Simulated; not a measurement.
# SrO (Fm-3m): V_Sr-H2, q = 0, part 2 of 2

How does the lattice of SrO (Fm-3m) respond to V_Sr-H2 at charge 0, and which states lie at the filling edge? The model is a cell of 54 host atoms with 1 Sr taken out and 2 H put in.

Plane-wave PAW DFT, r2SCAN; relaxation and single points of a defect supercell.

So far. Step 2 (Relaxation, r2SCAN): Neighbours of the added atoms: H54: O47 0.97, H55 2.34, Sr23 2.75 Å; H55: O51 0.97, H54 2.34, Sr30 2.75 Å.

## Step 3: Single point on the relaxed structure

Level of this step: plane-wave PAW DFT, r2SCAN; single point of a neutral defect supercell on the structure relaxed with r2SCAN; PAW set soft_1.

Defect states can disperse in a cell of this size, so the energy is taken again at a 2×2×2 shifted mesh, on the relaxed structure. This run also reports how far each state near the gap is spread.

The sampling is now a 2×2×2 shifted mesh.

The input, q0.point/input.yaml:

```yaml
crystal:
  checkpoint: "../q0.relax.run"
  host: checkpoint
basis:
  ecutwfc: 500
  xc_grid: 2
hamiltonian:
  xc: r2scan
  pseudopotentials: { kind: paw, paw: { folder: soft_1 } }
kpoints:
  mp_grid: { grid: [2, 2, 2], shift: [0.5, 0.5, 0.5] }
scf:
  occupations: { method: fermi_dirac, width: 0.01 }
  max_iter: 80
output:
  forces: true
  eigenvalues: true
  charged_corrections:
    epsilon: 3.86
    static_epsilon: 21.43
    defect_position: [0.5, 0.5, 0.5]
  eigenstates: { localisation: true }
  populations: true
  band_densities: [{ bands: [v1, v1] }, { bands: [c1, c1] }]
  write_density: true
  write_potential: true
  volumetric_format: npy
  elf: true
checkpoint:
  read: "../q0.relax.run"
  write: "../q0.point.run"
  compress: false
  write_wavefunctions: false
  write_every: 100000
```

On the command line:

```console
$ dft run input.yaml --threads 4 --pin off --max-ram 15073MiB --backend cpu --events-out ev --progress --plain --runs-dir out
```

Numbers of over 12 decimals in the logs are rounded to 6 here.

The program printed:

```text
[...]
crystal.checkpoint: the structure is that of <dir>, a `relax` run, at its step 7: its result, under r2scan at a charge of 0 e; 55 atoms read, 0 with a starting moment; crystal.structure_sha256 for this input is
[...]
Crystal: 55 atoms, lattice volume = 927.516 Å³
Basis set: ecut = 500 eV, 23505 PW (Γ), exchange–correlation on 160×160×160 points (8 copies of the dense FFT grid, shifted against one another)
Bands: 267, of which v1, the nominal top of the filled ones, is band 212 counted from 1 (211 counted from 0)
Symmetry: 1 space group operations
[...]
k-points: 4 of 8 (time reversal used)
[...]
Stability of the state it starts from, as read at its close in the unpolarized treatment: not read negative (Ritz values of 1 − χ₀K, real part plus size of imaginary part, from 1.0 to 1.6, by its mixing steps under no symmetry)
[...]
SCF iter   6: F=-107904.392743 eV  HF=-107904.392743 eV  |F-HF|=2.58e-8  |Δ(HF+E_count)|=   3.91e-8  Δρ=2.66e-6  dr2=4.71e-8  dr2_τ=7.37e-9  ethr=2.36e-11  ⟨swp⟩=26.2  Hψ=10817  notcnv=0
SCF 1 converged in 6 iterations: F = -107904.392743 eV  dr2 = 4.71e-8
[...]
SCF converged after 6 iterations
Free energy (F): -107904.392743 eV
[...]
Internal energy: -107904.392743 eV  (E = F + TS)
E sigma→0 (E₀):  -107904.392743 eV
Fermi energy:    9.294869 eV
[...]
--- Forces (eV/Å), atoms counted from 1 ---
  atom   1  Sr    -0.00207545    -0.00104980    -0.00018189
  atom   2  O      0.00142697     0.00665455     0.00656429
  [... 6 atoms left out ...]
  atom   9  Sr     0.00056570    -0.00625280    -0.00571642
  [... 1 atom left out ...]
  atom  11  Sr     0.00117811    -0.00056582    -0.00517983
  [... 17 atoms left out ...]
  atom  29  O      0.00185217     0.00299153     0.00569018
  [... 3 atoms left out ...]
  atom  33  O      0.00249871     0.00577169     0.00319862
  [... 1 atom left out ...]
  atom  35  O     -0.00338164     0.00023538     0.00044753
  [... 9 atoms left out ...]
  atom  45  O      0.00368269     0.00162569     0.00185940
  [... 1 atom left out ...]
  atom  47  O     -0.00015130     0.00453903     0.00152348
  [... 3 atoms left out ...]
  atom  51  O      0.00027991     0.00103629     0.00457590
  [... 2 atoms left out ...]
  atom  54  H      0.00042632    -0.00007403    -0.00289685
  atom  55  H      0.00162616    -0.00319788     0.00046393
  max |Σ_I F_I| component: 9.95e-3 eV/Å
--- Band table (eV) ---
[...]
[... further k-points left out ...]
--- Löwdin populations: 55 sites ---
  site symbol       q [e]
     0     Sr      8.3316
     1      O      7.3824
  [... 6 atoms left out ...]
     8     Sr      8.3260
  [... 1 atom left out ...]
    10     Sr      8.3283
  [... 17 atoms left out ...]
    28      O      7.3805
  [... 3 atoms left out ...]
    32      O      7.3805
  [... 1 atom left out ...]
    34      O      7.3781
  [... 9 atoms left out ...]
    44      O      7.3780
  [... 1 atom left out ...]
    46      O      7.0703
  [... 3 atoms left out ...]
    50      O      7.0703
  [... 2 atoms left out ...]
    53      H      0.6516
    54      H      0.6516
  spilling = 0.018016 (of n_electrons = 424.000000)
--- Band densities, each state counted as filled ---
  window                                       electrons  max residual (eV)  cut levels
  bands: [v1, v1]                               2.000000             1.5e-9           0
  bands: [c1, c1]                               2.000000             2.1e-4           0
```

The job ended after 2.4 min (4 threads of Arm Neoverse V1, shared host; peak memory 5.6 GiB).

In the SCF lines HF is the Harris–Foulkes energy and dr2 the Hartree energy of the density residual, in eV; the loop may stop once dr2 is under the threshold and the program's other checks hold. Hψ counts applications of the Hamiltonian.

Under r2SCAN at a 2×2×2 shifted mesh the largest force component on this structure is 0.01 eV/Å.

From eigenstates.tsv, first k-point; energies on the run's zero. The participation number counts the atoms that a state is spread over, of 55; bands count from 0.

| spin | band | energy (eV) | occupation | participation | largest share on | share |
| --- | --- | --- | --- | --- | --- | --- |
| both | 206 | 7.071 | 2.00 | 14.9 | O33 | 0.14 |
| both | 207 | 7.085 | 2.00 | 17.5 | O45 | 0.13 |
| both | 208 | 7.101 | 2.00 | 13.2 | O29 | 0.16 |
| both | 209 | 7.107 | 2.00 | 11.0 | O35 | 0.21 |
| both | 210 | 7.182 | 2.00 | 14.5 | O35 | 0.12 |
| both | 211 | 7.256 | 2.00 | 7.4 | O45 | 0.22 |
| both | 212 | 11.544 | 0.00 | 46.6 | Sr1 | 0.04 |
| both | 213 | 11.565 | 0.00 | 50.2 | Sr36 | 0.03 |
| both | 214 | 11.590 | 0.00 | 46.7 | Sr34 | 0.04 |
| both | 215 | 11.637 | 0.00 | 24.5 | H54 | 0.11 |
| both | 216 | 12.053 | 0.00 | 45.0 | Sr40 | 0.05 |

Under r2SCAN at the first k-point of a 2×2×2 shifted mesh, the highest filled state is spread over 7 of 55 atoms, and the lowest empty one, 4.29 eV above it, is spread over 47 of 55 atoms.

Löwdin populations of the atoms near the centre, and their excess over far atoms of the same element, which can also hold differences between inequivalent host sites (the log counts sites from 0):

| atom | distance from the centre (Å) | electrons | excess |
| --- | --- | --- | --- |
| H54 | 1.58 | 0.652 | - |
| H55 | 1.58 | 0.652 | - |
| O47 | 2.54 | 7.070 | -0.305 |
| O51 | 2.54 | 7.070 | -0.305 |
| O35 | 2.75 | 7.378 | 0.002 |
| O45 | 2.76 | 7.378 | 0.002 |
| O29 | 2.77 | 7.381 | 0.005 |
| O33 | 2.78 | 7.381 | 0.005 |

Smooth density of the highest filled band in the ac plane at fractional y = 0.500, through the centre, with atoms of Sr within 0.45 Å of it.

Ten steps, logarithmic in the rise over the least value, from '0' (0.00 × 1e-3 Å⁻³) to '9' (3.86 × 1e-3 Å⁻³), each cell a mean:
```
1344310000013432345542000011221
2245421111001455335543100000122
2246753221112246533332111100012
2125644421222443541121112100012
1101236744555444343100000012101
0000146766788776422100000012100
0000024456899987641000000000000
0001124555789998753100000000000
0001124676668898764200000000000
0121333677755677764210000000000
1356454478764345554310000110000
0368855357876313454321000001000
0146865536787522455432000000000
0013443534787644566653100000000
0000111222577655788875310000000
0000000111356656799987531000000
0000000001124445799998753000000
0001110000001344679998764100000
0001221000001356656777665232100
1011111011110244663333344344201
2110111111221257665311112235311
3321000001222135653221110035422
3443210000123213443100000024432
3444310000123311354320000013322
```
Columns run along a (10.9 Å), rows up along c (10.9 Å). Atoms in or near the plane, at fractional coordinates: Sr at (0.17, 0.17), Sr at (0.18, 0.50), Sr at (0.18, 0.82), Sr at (0.50, 0.18), Sr at (0.49, 0.84), Sr at (0.84, 0.16), Sr at (0.85, 0.50), Sr at (0.84, 0.83).

Smooth density of the lowest empty band in the ac plane at fractional y = 0.500, through the centre, with atoms of Sr within 0.45 Å of it.

Ten steps, logarithmic in the rise over the least value, from '0' (0.03 × 1e-3 Å⁻³) to '9' (6.51 × 1e-3 Å⁻³), each cell a mean:
```
7778888888888887778888889988877
7778998877888998888888899998877
7788899877778887888778899998877
7788657877778860588777888338877
7778863787777887699877788867887
7777898777777888899877778999988
7777788876666777788887777899988
7777788876555666677887777889988
8877788876544455567778888888988
8888888876532334556778899899988
7899889876532123445667899899888
7788725776542112344556789727887
7778985787654212234456678976998
8888998898776432223456778999999
8888888888887653323456778898888
8898887777888765444455678888778
7899987777788876655556678888777
7899998777788987776667778998877
7889998877778876777777888899877
7788637887777871478777788568877
7788877887777887788877788746887
7778999998777778899888888998887
7778889998887777888888888899877
7777888888888777778888888888877
```
Columns run along a (10.9 Å), rows up along c (10.9 Å). Atoms in or near the plane, at fractional coordinates: Sr at (0.17, 0.17), Sr at (0.18, 0.50), Sr at (0.18, 0.82), Sr at (0.50, 0.18), Sr at (0.49, 0.84), Sr at (0.84, 0.16), Sr at (0.85, 0.50), Sr at (0.84, 0.83).

ELF in the ac plane at fractional y = 0.500, through the centre, with atoms of Sr within 0.45 Å of it. It is the smooth field of the valence electrons, not physical close to the nuclei.

Values, 13 rows by 16 columns, each cell a mean:
```
0.05 0.24 0.29 0.09 0.12 0.06 0.32 0.45 0.19 0.11 0.09 0.14 0.41 0.27 0.08 0.12
0.08 0.70 0.69 0.65 0.19 0.05 0.61 0.66 0.66 0.33 0.05 0.31 0.79 0.60 0.54 0.09
0.05 0.37 0.63 0.57 0.65 0.05 0.21 0.67 0.62 0.73 0.09 0.09 0.59 0.53 0.78 0.31
0.10 0.11 0.26 0.57 0.49 0.06 0.09 0.13 0.41 0.37 0.07 0.15 0.10 0.34 0.49 0.18
0.04 0.13 0.14 0.05 0.05 0.03 0.05 0.03 0.03 0.07 0.05 0.06 0.16 0.09 0.06 0.09
0.08 0.65 0.76 0.58 0.14 0.05 0.02 0.01 0.04 0.09 0.06 0.22 0.79 0.71 0.40 0.10
0.04 0.46 0.58 0.51 0.63 0.05 0.02 0.01 0.01 0.02 0.03 0.10 0.69 0.40 0.71 0.32
0.08 0.10 0.40 0.70 0.61 0.08 0.07 0.03 0.02 0.03 0.09 0.09 0.15 0.55 0.73 0.37
0.05 0.08 0.04 0.06 0.08 0.03 0.06 0.07 0.03 0.07 0.04 0.05 0.05 0.03 0.09 0.07
0.10 0.58 0.61 0.27 0.12 0.07 0.48 0.74 0.52 0.11 0.06 0.22 0.63 0.48 0.14 0.13
0.08 0.70 0.47 0.66 0.31 0.04 0.44 0.63 0.47 0.60 0.06 0.25 0.77 0.45 0.66 0.12
0.07 0.22 0.66 0.76 0.59 0.06 0.10 0.49 0.73 0.75 0.13 0.08 0.43 0.68 0.80 0.34
0.08 0.11 0.08 0.23 0.15 0.05 0.11 0.05 0.12 0.15 0.04 0.10 0.07 0.16 0.29 0.10
```
Columns run along a (10.9 Å), rows up along c (10.9 Å). Atoms in or near the plane, at fractional coordinates: Sr at (0.17, 0.17), Sr at (0.18, 0.50), Sr at (0.18, 0.82), Sr at (0.50, 0.18), Sr at (0.49, 0.84), Sr at (0.84, 0.16), Sr at (0.85, 0.50), Sr at (0.84, 0.83).

From the caveats of place-levels on the r2SCAN run of this state at a 2×2×2 shifted mesh, each cut to its opening words:

- charge 0: its alignment with the host at atomic sites is doubtful: the cell is too small to show whether the defect's potential has decayed: take a larger one

## Step 4: Summary of results

```yaml
charge: 0
total_moment: none, the run has no spin polarisation
energy_gained_in_the_first_finished_relaxation_of_this_state_as_set_up: 1.81 eV, from the start as set up
largest_displacement_from_the_places_given_at_the_start: 0.20 Å
atoms_nearest_to_the_centre: H 1.58, H 1.58, O 2.54, O 2.54, O 2.75, O 2.76, O 2.77, O 2.78 Å
highest_filled_state_at_the_first_k_point: spread over 7 of 55 atoms
lowest_empty_state_at_the_first_k_point: 4.29 eV above it, spread over 47 of 55 atoms
```

What this shows: At charge 0 the cell relaxes by 1.81 eV from its start (a figure that depends in part on that start) in its first finished relaxation; after the last one (r2SCAN) atoms stand up to 0.20 Å from the places given at the start; at the first k-point the highest filled state is spread over 7 of 55 atoms and the lowest empty one lies 4.29 eV above it. place-levels (r2SCAN) holds charge 0 at 0 μB (lowest) and 2 μB (3.92 eV over the lowest), and puts (+1/0) at 0.00 eV (with band filling) above the valence top, with a gap of 3.80 eV. The energy fell by 1.811 eV from the randomly displaced start; against the sites as typed, O33 ends farthest off, by 0.20 Å, once the mean shift is taken out. What this leaves open: r2SCAN makes the gap too small and tends to spread out bound carriers.

[Logs are printed without paths, hosts, clocks, repeated set-up lines and the standing remarks that a program may print on its own settings, such as how far it seeks lower states.]

[Hosts, paths, dates, database ids (printed as entryN), source tags and the programs' standing remarks are cut or masked in the printed files.]

[A defect's name tells the site on which it was built; relaxed atoms can leave that site.]

[For some hosts the program warned that the k-mesh of the response run may be too coarse for force constants and the static dielectric constant; such warnings are not shown here.]
